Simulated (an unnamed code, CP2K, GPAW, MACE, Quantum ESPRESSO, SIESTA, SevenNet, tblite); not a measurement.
## Quantum ESPRESSO runs on rock-salt LaS, size series (64 atoms)

Wanted: Quantum ESPRESSO inputs and outputs for rock-salt LaS, size series (64 atoms), checked against a plane-wave reference.

Main program and level: Quantum ESPRESSO 7.5; the method is named at each step.

## 1. The structure

The cell holds 64 atoms: 32 La and 32 S. Cell: a = 11.708 Å, b = 11.708 Å, c = 11.708 Å, α = 90.0°, β = 90.0°, γ = 90.0°. It derives from LaS (rock-salt), repeated 2×2×2. Rock-salt LaS (a = 5.854 Å), 2 x 2 x 2 conventional cells; every coordinate displaced by a Gaussian of 0.03 Å. Then every atom was moved at random, 0.05 Å r.m.s. a Cartesian component.

The yardstick, on the same geometry:

- method: Kohn-Sham DFT, PBE, PAW, plane waves (unnamed code); cutoff 420 eV, Γ point, fermi-dirac smearing of 0.05 eV; PAW set soft_2
- r.m.s. force component: 0.4542 eV/Å
- longest force: 1.847 eV/Å
- pressure: 3.283 GPa
- SCF cycles: 10
- time: 48 s on 4 threads of Arm Neoverse N1, shared host
- CPU time: 3 min

## 2. PBE, sssp-1.3.0-efficiency, 60/480 Ry

Method: Kohn-Sham DFT, PBE, SSSP efficiency 1.3.0 pseudopotentials, plane waves.

Input file pw.in:

```
&control
  calculation = 'scf'
  pseudo_dir = './pseudo'
  outdir = './tmp'
  disk_io = 'none'
  tprnfor = .true.
  tstress = .true.
/
&system
  ibrav = 0
  nat = 64
  ntyp = 2
  ecutwfc = 60
  ecutrho = 480
  nosym = .true.
  occupations = 'smearing'
  smearing = 'fd'
  degauss = 0.003675
/
&electrons
  conv_thr = 3.2e-07
  electron_maxstep = 100
  mixing_beta = 0.2
  mixing_mode = 'local-TF'
  diagonalization = 'david'
/
ATOMIC_SPECIES
La 138.905 La.upf
S 32.060 S.upf
CELL_PARAMETERS angstrom
11.70800 0.00000 0.00000
0.00000 11.70800 0.00000
0.00000 0.00000 11.70800
ATOMIC_POSITIONS crystal
La 0.00205 0.00199 0.00234
S 0.24187 0.00433 0.99998
La 0.00288 0.24901 0.24711
S 0.25018 0.24054 0.24891
La 0.25210 0.00598 0.24980
S 0.00354 0.99572 0.25487
La 0.25524 0.25029 0.00891
S 0.00430 0.25888 0.01097
La 0.00123 0.00430 0.49854
S 0.24728 0.99629 0.49264
La 0.99723 0.25350 0.74793
S 0.23993 0.24825 0.75595
La 0.25208 0.99797 0.75456
S 0.00521 0.00234 0.74760
La 0.24940 0.26242 0.49040
S 0.99863 0.25813 0.49624
La 0.99809 0.50050 0.99361
S 0.25251 0.50127 0.00898
La 0.00891 0.75067 0.26415
S 0.24041 0.74892 0.24675
La 0.25044 0.49690 0.24773
S 0.00068 0.49778 0.25640
La 0.25575 0.74916 0.00310
S 0.99934 0.75395 0.99689
La 0.98977 0.50224 0.50340
S 0.25798 0.50638 0.49909
La 0.99323 0.75605 0.75363
S 0.25225 0.75231 0.74622
La 0.24790 0.51105 0.75431
S 0.00177 0.48575 0.74501
La 0.24954 0.75378 0.50237
S 0.00221 0.74969 0.49475
La 0.49873 0.99196 0.99943
S 0.74434 0.00351 0.00168
La 0.49652 0.24750 0.24521
S 0.74511 0.25254 0.25355
La 0.75400 0.99626 0.24459
S 0.49957 0.00292 0.24324
La 0.75600 0.24521 0.99985
S 0.49944 0.25469 0.00423
La 0.50242 0.00071 0.50268
S 0.75481 0.99820 0.50274
La 0.50182 0.25136 0.74718
S 0.75444 0.24824 0.75633
La 0.75312 0.00100 0.74687
S 0.49459 0.00636 0.74553
La 0.75511 0.25342 0.49735
S 0.51080 0.25355 0.50075
La 0.50393 0.49826 0.00185
S 0.75496 0.50853 0.00730
La 0.50236 0.75404 0.25301
S 0.74544 0.74464 0.25311
La 0.75110 0.50631 0.23928
S 0.50149 0.49692 0.24884
La 0.74380 0.74493 0.00316
S 0.49994 0.74788 0.99228
[... 4 atom lines left out ...]
La 0.75226 0.49519 0.74775
S 0.50686 0.49751 0.74824
La 0.75284 0.75540 0.49725
S 0.49243 0.75381 0.50019
K_POINTS gamma
```

The run is started by

```console
$ OMP_NUM_THREADS=1 mpirun -np 4 pw.x -in pw.in > output.txt
```

The program printed:

```text
Program PWSCF
     gamma-point specific algorithms are used
     one sub-group per band group will be used
     scalapack distributed-memory algorithm (size of sub-group:  2*  2 procs)
     Parallelization info
     sticks:   dense  smooth     PW     G-vecs:    dense   smooth      PW
     Min        4674    2333    583               480770   169917   21204
     Max        4676    2336    586               480776   169924   21210
     Sum       18701    9337   2337              1923095   679677   84823
     bravais-lattice index     =            0
     lattice parameter (alat)  =      22.1249  a.u.
     unit-cell volume          =   10830.4061 (a.u.)^3
     number of atoms/cell      =           64
     number of atomic types    =            2
     number of electrons       =       544.00
     number of Kohn-Sham states=          326
     kinetic-energy cutoff     =      60.0000  Ry
     charge density cutoff     =     480.0000  Ry
     scf convergence threshold =      3.2E-07
     mixing beta               =       0.2000
     number of iterations used =            8  local-TF  mixing
     Exchange-correlation=  SLA  PW   PBX  PBC
                           (   1   4   3   4   0   0   0)
     crystal axes: (cart. coord. in units of alat)
               a(1) = (   1.000000   0.000000   0.000000 )
               a(2) = (   0.000000   1.000000   0.000000 )
               a(3) = (   0.000000   0.000000   1.000000 )
     reciprocal axes: (cart. coord. in units 2 pi/alat)
               b(1) = (  1.000000  0.000000  0.000000 )
               b(2) = (  0.000000  1.000000  0.000000 )
               b(3) = (  0.000000  0.000000  1.000000 )
     PseudoPot. # 1 for La:
     Pseudo is Projector augmented-wave + core cor, Zval = 11.0
     PseudoPot. # 2 for S :
     Pseudo is Ultrasoft + core correction, Zval =  6.0
     atomic species   valence    mass     pseudopotential
     La               11.00   138.90500     La( 1.00)
     S                 6.00    32.06000     S ( 1.00)
     No symmetry found
   Cartesian axes
     number of k points=     1  Fermi-Dirac smearing, width (Ry)=  0.0037
                       cart. coord. in units 2pi/alat
        k(    1) = (   0.0000000   0.0000000   0.0000000), wk =   2.0000000
     Dense  grid:   961548 G-vectors     FFT dimensions: ( 160, 160, 160)
     Smooth grid:   339839 G-vectors     FFT dimensions: ( 120, 120, 120)
     Initial potential from superposition of free atoms
     starting charge     543.7259, renormalised to     544.0000
     negative rho (up, down):  1.928E-03 0.000E+00
     Starting wfcs are 1152 randomized atomic wfcs
     Self-consistent Calculation
     iteration #  1     ecut=    60.00 Ry     beta= 0.20
     Threshold (ethr) on eigenvalues was too large:
     Diagonalizing with lowered threshold
     negative rho (up, down):  1.524E-03 0.000E+00
     total energy              =  -15444.39934025 Ry
     estimated scf accuracy    <       1.99156087 Ry
     iteration #  2     ecut=    60.00 Ry     beta= 0.20
     negative rho (up, down):  1.787E-03 0.000E+00
     total energy              =  -15443.66911051 Ry
     estimated scf accuracy    <       1.38977761 Ry
     iteration #  3     ecut=    60.00 Ry     beta= 0.20
     negative rho (up, down):  2.819E-03 0.000E+00
     total energy              =  -15443.84242837 Ry
     estimated scf accuracy    <       0.39518860 Ry
     iteration #  4     ecut=    60.00 Ry     beta= 0.20
     c_bands:  3 eigenvalues not converged
     negative rho (up, down):  3.306E-03 0.000E+00
     total energy              =  -15443.98650752 Ry
     estimated scf accuracy    <       0.07181149 Ry
     iteration #  5     ecut=    60.00 Ry     beta= 0.20
     negative rho (up, down):  3.905E-03 0.000E+00
     total energy              =  -15444.00562808 Ry
     estimated scf accuracy    <       0.03999501 Ry
     iteration #  6     ecut=    60.00 Ry     beta= 0.20
     c_bands:  3 eigenvalues not converged
[...]
total energy              =  -15444.01452658 Ry
     estimated scf accuracy    <       0.01889981 Ry
[...]
c_bands:  1 eigenvalues not converged
[...]
total energy              =  -15444.02019622 Ry
[...]
iteration # 18     ecut=    60.00 Ry     beta= 0.20
[...]
total energy              =  -15444.02019734 Ry
     estimated scf accuracy    <       0.00000053 Ry
     iteration # 19     ecut=    60.00 Ry     beta= 0.20
[...]
total energy              =  -15444.02019752 Ry
     estimated scf accuracy    <       0.00000032 Ry
     iteration # 20     ecut=    60.00 Ry     beta= 0.20
     negative rho (up, down):  3.796E-03 0.000E+00
     End of self-consistent calculation
          k = 0.0000 0.0000 0.0000 ( 42412 PWs)   bands (ev):
   -21.2550 -21.2345 -21.2146 -21.2038 -21.1905 -21.1825 -21.1731 -21.1698
   -21.1646 -21.1586 -21.1512 -21.1476 -21.1376 -21.1354 -21.1299 -21.1264
   -21.1227 -21.1186 -21.1111 -21.1073 -21.1051 -21.1016 -21.0962 -21.0875
   -21.0854 -21.0719 -21.0676 -21.0606 -21.0542 -21.0493 -21.0414 -21.0236
    -5.9951  -5.9872  -5.9822  -5.9801  -5.7206  -5.7180  -5.7106  -5.6979
    -5.6884  -5.6846  -5.6726  -5.6684  -5.6661  -5.6485  -5.6399  -5.6346
[...]
13.0179  13.0270  13.0294  13.0336  13.0372  13.0589  13.0615  13.0644
    13.0771  13.0806  13.0933  13.1043  13.1169  13.1377  13.2348  13.2552
    13.2640  13.2720  13.2815  13.2898  13.2917  13.2933  13.2954  13.3023
    13.3066  13.3236  13.3287  13.3319  13.3533  13.3794
     the Fermi energy is    12.2501 ev
!    total energy              =  -15444.02019753 Ry
     estimated scf accuracy    <       0.00000009 Ry
     smearing contrib. (-TS)   =      -0.05436946 Ry
     internal energy E=F+TS    =  -15443.96582808 Ry
     The total energy is F=E-TS. E is the sum of the following terms:
     one-electron contribution =      56.18862420 Ry
     hartree contribution      =     286.97980116 Ry
     xc contribution           =    -697.17220205 Ry
     ewald contribution        =   -2494.14287798 Ry
     one-center paw contrib.   =  -12595.81917340 Ry
     convergence has been achieved in  20 iterations
     negative rho (up, down):  3.796E-03 0.000E+00
     Forces acting on atoms (cartesian axes, Ry/au):
     atom    1 type  1   force =    -0.02341070    0.00820670   -0.00172687
     atom    2 type  2   force =     0.02245437   -0.01220359   -0.00172233
     atom    3 type  1   force =    -0.00661460   -0.00768360    0.02366629
     atom    4 type  2   force =     0.00012583    0.03894820    0.00456406
     atom    5 type  1   force =    -0.00580117   -0.03038265   -0.01260044
     atom    6 type  2   force =    -0.00093051    0.01399519   -0.01344538
[...]
atom   62 type  2   force =    -0.01706865    0.01448570    0.01914989
     atom   63 type  1   force =    -0.00882324   -0.01084839   -0.00365436
     atom   64 type  2   force =     0.02275609   -0.00837936    0.00528662
     Total force =     0.246907     Total SCF correction =     0.000511
     Computing stress (Cartesian axis) and pressure
     negative rho (up, down):  3.796E-03 0.000E+00
          total   stress  (Ry/bohr**3)                   (kbar)     P=       34.31
   0.00023743   0.00000081   0.00000015           34.93        0.12        0.02
   0.00000081   0.00022269  -0.00000343            0.12       32.76       -0.51
   0.00000015  -0.00000343   0.00023968            0.02       -0.51       35.26
     Message from routine punch:
     Nothing written, as per user request (disk_io='none')
```

Banners, paths, timers and routine set-up lines are dropped from the logs unmarked, and long logs keep their key lines alone; longer cuts are marked.

Against the reference:

* r.m.s. force component: 0.4581 eV/Å
* r.m.s. difference of force components: 5.202 meV/Å
* longest difference of force vectors: 19.72 meV/Å
* force difference over r.m.s. force: 1.145 %
* slope of forces against the reference's: 1.009
* correlation of force components: 1
* pressure: 3.432 GPa
* pressure difference: 0.1483 GPa

Length of the force difference by element (eV/Å):

| element | atoms | mean | most |
| --- | --- | --- | --- |
| La | 32 | 0.0086 | 0.020 |
| S | 32 | 0.0077 | 0.016 |

The surroundings of La59, picked at random, nearest first, numbered as they follow in the input and with coordinates relative to it.

```csv
atom,x,y,z,distance (Å),bonds,Fx,Fy,Fz (eV/Å)
La59,0.00,0.00,0.00,0.00,6,0.38,0.13,-0.50
S56,0.06,-0.03,2.81,2.81,6,0.14,-0.25,0.78
S28,-2.84,0.02,-0.07,2.84,6,-0.36,0.24,0.45
S64,-0.02,0.04,-2.95,2.95,6,0.59,-0.22,0.14
S62,0.14,-2.96,-0.05,2.97,6,-0.44,0.37,0.49
S46,0.00,2.99,-0.08,3.00,6,0.49,-0.34,0.33
S60,3.05,-0.02,-0.10,3.06,6,-0.73,0.03,0.49
La29,-2.89,-2.80,0.02,4.03,6,0.29,-0.63,-0.02
La33,0.05,2.83,2.89,4.04,6,-0.33,0.49,-0.35
```

Forces lie 1.1 % from the reference's.

## 3. Outcome

| Property | Result |
| --- | --- |
| force difference from the reference | QE PBE, sssp-1.3.0-efficiency, 60/480 Ry, 1.1 % |

In words: PBE on plane waves or a grid with other potentials, cutoffs or grids differs from the reference by 1.1 % (QE PBE, sssp-1.3.0-efficiency, 60/480 Ry) of the r.m.s. force; this holds the reference's own error, so differences of a few per cent don't tell which side is nearer the exact PBE result (QE's 60 Ry are 816 eV, against the reference's 420 eV). The reference's pressure of 3.3 GPa belongs to a cell and atoms that aren't relaxed at this level. The electronic-structure runs sample only Γ, in a cell whose shortest periodic width is 12 Å, which is coarse for a cell with partly filled levels. Spin–orbit coupling is left out, which matters for the levels of the heavy elements.

[Also dropped from logs without a mark: logging warnings of Python, and SIESTA's first energy breakdown and zero terms.]

[Logs are printed without paths, hosts, clocks, repeated set-up lines and the standing remarks that a program may print on its own settings, such as how far it seeks lower states.]

[Hosts, paths, dates, database ids (printed as entryN), source tags and the programs' standing remarks are cut or masked in the printed files.]
